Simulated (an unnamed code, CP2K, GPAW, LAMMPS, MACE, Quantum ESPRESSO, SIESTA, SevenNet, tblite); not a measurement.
# Forces in glassy 52SiO2-24B2O3-12Na2O-12CaO (mol %) (84 atoms), program by program

Aim: forces, pressure and gap of glassy 52SiO2-24B2O3-12Na2O-12CaO (mol %) (84 atoms) at one geometry, from other programs and methods, against plane-wave PBE.

Results are calculated, not measured.

**1. The cell**

The cell holds 84 atoms (13 Si, 12 B, 6 Na, 3 Ca and 50 O), with edges of 9.91, 9.91 and 9.91 Å. Recipe: 84 atoms (13 Si, 12 B, 6 Na, 3 Ca, 50 O) placed at random at 2.3 g/cm³, melted at 3000 K for 20 ps at fixed volume with the Buckingham and Coulomb pair potential of Guillot and Sator (Geochim. Cosmochim. Acta 71, 1249 (2007)) with the boron terms of Wang et al. (J. Non-Cryst. Solids 498, 294 (2018)). Quenched from 3000 K to 300 K at 50 K/ps and fixed volume, held 10 ps at zero pressure. The density is 2.65 g/cm³.

**2. The reference input**

Quantum ESPRESSO 7.5: Kohn-Sham DFT, PBE, SSSP efficiency 1.3.0 pseudopotentials, plane waves. Its input, pw.in:

```
&control
  calculation = 'scf'
  pseudo_dir = './pseudo'
  outdir = './tmp'
  disk_io = 'none'
  tprnfor = .true.
  tstress = .true.
/
&system
  ibrav = 0
  nat = 84
  ntyp = 5
  ecutwfc = 60
  ecutrho = 480
  nosym = .true.
  occupations = 'smearing'
  smearing = 'fd'
  degauss = 0.003675
/
&electrons
  conv_thr = 4.2e-07
  electron_maxstep = 100
  mixing_beta = 0.4
  mixing_mode = 'plain'
  diagonalization = 'david'
/
ATOMIC_SPECIES
Si 28.085 Si.upf
B 10.810 B.upf
Na 22.990 Na.upf
Ca 40.078 Ca.upf
O 15.999 O.upf
CELL_PARAMETERS angstrom
9.90728 0.00000 0.00000
0.00000 9.90728 0.00000
0.00000 0.00000 9.90728
ATOMIC_POSITIONS crystal
Si 0.91329 0.87729 0.51821
Si 0.28364 0.44892 0.04252
Si 0.76891 0.23315 0.78976
Si 0.75657 0.84944 0.99369
[... 78 atom lines left out ...]
O 0.59362 0.64357 0.27115
O 0.01084 0.57991 0.08135
K_POINTS gamma
```

```console
$ OMP_NUM_THREADS=1 mpirun -np 4 pw.x -in pw.in > output.txt
```

Elapsed: 1.8 min, on 4 MPI ranks of Arm Neoverse V2, shared host; peak memory 2.9 GiB; 7.1 min of CPU time.

It converged with an r.m.s. force component of 1.2 eV/Å and a pressure of 0.95 GPa.

Its highest filled and lowest empty levels lie 3.29 eV apart on its k-points.

**3. The other programs**

- CP2K 2026.2: Gaussian basis with GTH pseudopotentials and a plane-wave density; labels give functional, basis (MOLOPT sets; SR short-range, UZH the newer set with its own potentials), grid cutoff/relative cutoff and solver (OT: orbital transformation; TRS4, TC2, SIGN: linear-scaling purification with its sparsity filter), or its built-in tight binding.
- GPAW 26.7.0: PAW with atomic orbitals (LCAO), plane waves or a real-space grid of spacing h.
- MACE: machine-learned potential, published weights.
- Quantum ESPRESSO 7.5: plane waves; labels (QE) give functional, pseudopotential set and cutoffs of waves/density.
- SIESTA 5.4.2: numerical atomic orbitals, whose automatically made sets are far from complete, with PseudoDojo norm-conserving potentials that we converted to its format (checked against plane waves on the same files for H, C, O, Si, Ge and Ca alone); labels give functional, basis size, energy shift and mesh cutoff.
- SevenNet: machine-learned potential, published weights.
- tblite 0.8.0: extended tight binding, driven from Python.

All use the same cell and atoms, and the electronic-structure runs the same k-mesh.

**4. All runs compared**

Differences are against the reference: forces as r.m.s. over components, share as that over the reference's r.m.s. force, slope as the fitted ratio of a run's forces to the reference's.

```
                                                                        run  Δ force, r.m.s. (meV/Å)  share (%)  slope  Δ pressure (GPa)  Δ gap (eV)  cores  CPU time  memory (GiB)
                                                                  reference                        -          -      -                 -           -      4   7.1 min           2.9
                              CP2K PBE, DZVP-MOLOPT-SR, 1200/50 Ry, OT DIIS                      138       11.9  1.041             0.783     -0.0662      -         -             -
CP2K PBE, DZVP-MOLOPT-SR, 1200/50 Ry, SIGN filter 1e-04, SCF 1e-05 (coarse)                      140       12.1  1.011             0.634           -      -         -             -
         CP2K PBE, DZVP-MOLOPT-SR, 1200/50 Ry, SIGN filter 1e-07, SCF 1e-07                      142       12.3  1.044             0.793           -      -         -             -
                                               GPAW PBE, LCAO dzp, h 0.18 Å                      278       24.0  1.074                 -     -0.0664      -         -             -
                         GPAW PBE, LCAO dzp, h 0.18 Å, other mixer settings                      278       24.0  1.074                 -     -0.0669      -         -             -
                                  GPAW PBE, LCAO sz(dzp), h 0.18 Å (coarse)                     1046       90.4  1.110                 -      -0.402      -         -             -
                                 GPAW PBE, LCAO szp(dzp), h 0.18 Å (coarse)                      469       40.5  1.145                 -      -0.203      -         -             -
                                                MACE MP-0b2 small potential                      146       12.7  0.931             0.175           -      -         -             -
                                               MACE MP-0b3 medium potential                      104       9.03  0.955             0.132           -      -         -             -
                          QE PBE, sssp-1.3.0-efficiency, 30/240 Ry (coarse)                     60.7       5.25  1.000             -37.3     -0.0475      2   2.8 min           1.0
               SIESTA BLYP, PBE potentials, DZP, shift 0.01 Ry, mesh 500 Ry                      222       19.2  1.063              5.26      -0.165      -         -             -
                        SIESTA PBE, DZ, shift 0.01 Ry, mesh 500 Ry (coarse)                      789       68.2  1.121              10.3      -0.236      -         -             -
                                SIESTA PBE, DZP, shift 0.01 Ry, mesh 500 Ry                      197       17.0  1.055              2.08        -0.2      -         -             -
                                                       SevenNet 0 potential                      114       9.89  0.962           -0.0279           -      -         -             -
                                                            tblite GFN1-xTB                     1091       94.2  0.881              4.35           -      -         -             -
```

Rows marked coarse were listed beforehand as settings not expected to be converged; some can still land near the reference.

CPU time is summed over cores on shared hosts, so it is rough.

**5. Findings**

Forces lie from 5.2 % (QE PBE, sssp-1.3.0-efficiency, 30/240 Ry, coarse) to 94 % (tblite GFN1-xTB) of the reference's r.m.s. force of 1.2 eV/Å away from it. The PBE runs in local orbitals, coarse settings apart, differ by 12 % (CP2K PBE, DZVP-MOLOPT-SR, 1200/50 Ry, OT DIIS) to 24 % (GPAW PBE, LCAO dzp, h 0.18 Å, other mixer settings); basis, grid and potentials can all enter. Tight binding differs by 94 % (tblite GFN1-xTB); it is another model, with fitted parameters of its own, and the xTB methods hold dispersion. Machine-learned potentials differ by 9.0 % (MACE MP-0b3 medium potential) to 13 % (MACE MP-0b2 small potential); they were trained on other programs' data.

Rows with another functional or a dispersion term differ by 19 % (SIESTA BLYP, PBE potentials, DZP, shift 0.01 Ry, mesh 500 Ry), which mixes the change of model with differences of basis and potentials, some of them made for another functional. Runs with settings chosen to be coarse differ by 5.2 % (QE PBE, sssp-1.3.0-efficiency, 30/240 Ry) to 90 % (GPAW PBE, LCAO sz(dzp), h 0.18 Å), their programs' other errors included. Pressures at PBE, coarse settings apart, lie +0.78 to +2.08 GPa from the reference's. Gaps at PBE, coarse settings apart, lie -0.20 to -0.07 eV from the reference's. A pressure off by over 25 GPa (QE PBE, sssp-1.3.0-efficiency, 30/240 Ry) is no usable stress for this cell.

**Limits.** Periodic xTB results under one method name differ between programs and library versions. The potentials hold different valence shells: 472 electrons in the reference, 460 in GPAW; this bears on differences. The reference's pressure holds the uncorrected Pulay stress of its 60 Ry basis, so small pressure differences may be the reference's own error. Machine-learned potentials mimic data converged in k, so the reference's own k-point error enters their differences. The quench rate of 50 K/ps is many orders above laboratory rates, so the cell is likely richer in defects and strain than a real sample. The network of bonds at the start is that of the classical potential that made the cell, and needn't be the one that DFT or experiment would give. The electronic-structure runs sample only Γ, in a cell whose shortest periodic width is 10 Å. Where levels are smeared, the DFT runs use Fermi–Dirac occupations at 580 K (0.05 eV), and energies are free energies. The reference's cutoffs and mesh weren't converged further here.

[Logs are printed without paths, hosts, clocks, repeated set-up lines and the standing remarks that a program may print on its own settings, such as how far it seeks lower states.]

[Hosts, paths, dates, database ids (printed as entryN), source tags and the programs' standing remarks are cut or masked in the printed files.]

[Cells were taken only where this reference lay near another plane-wave run.]
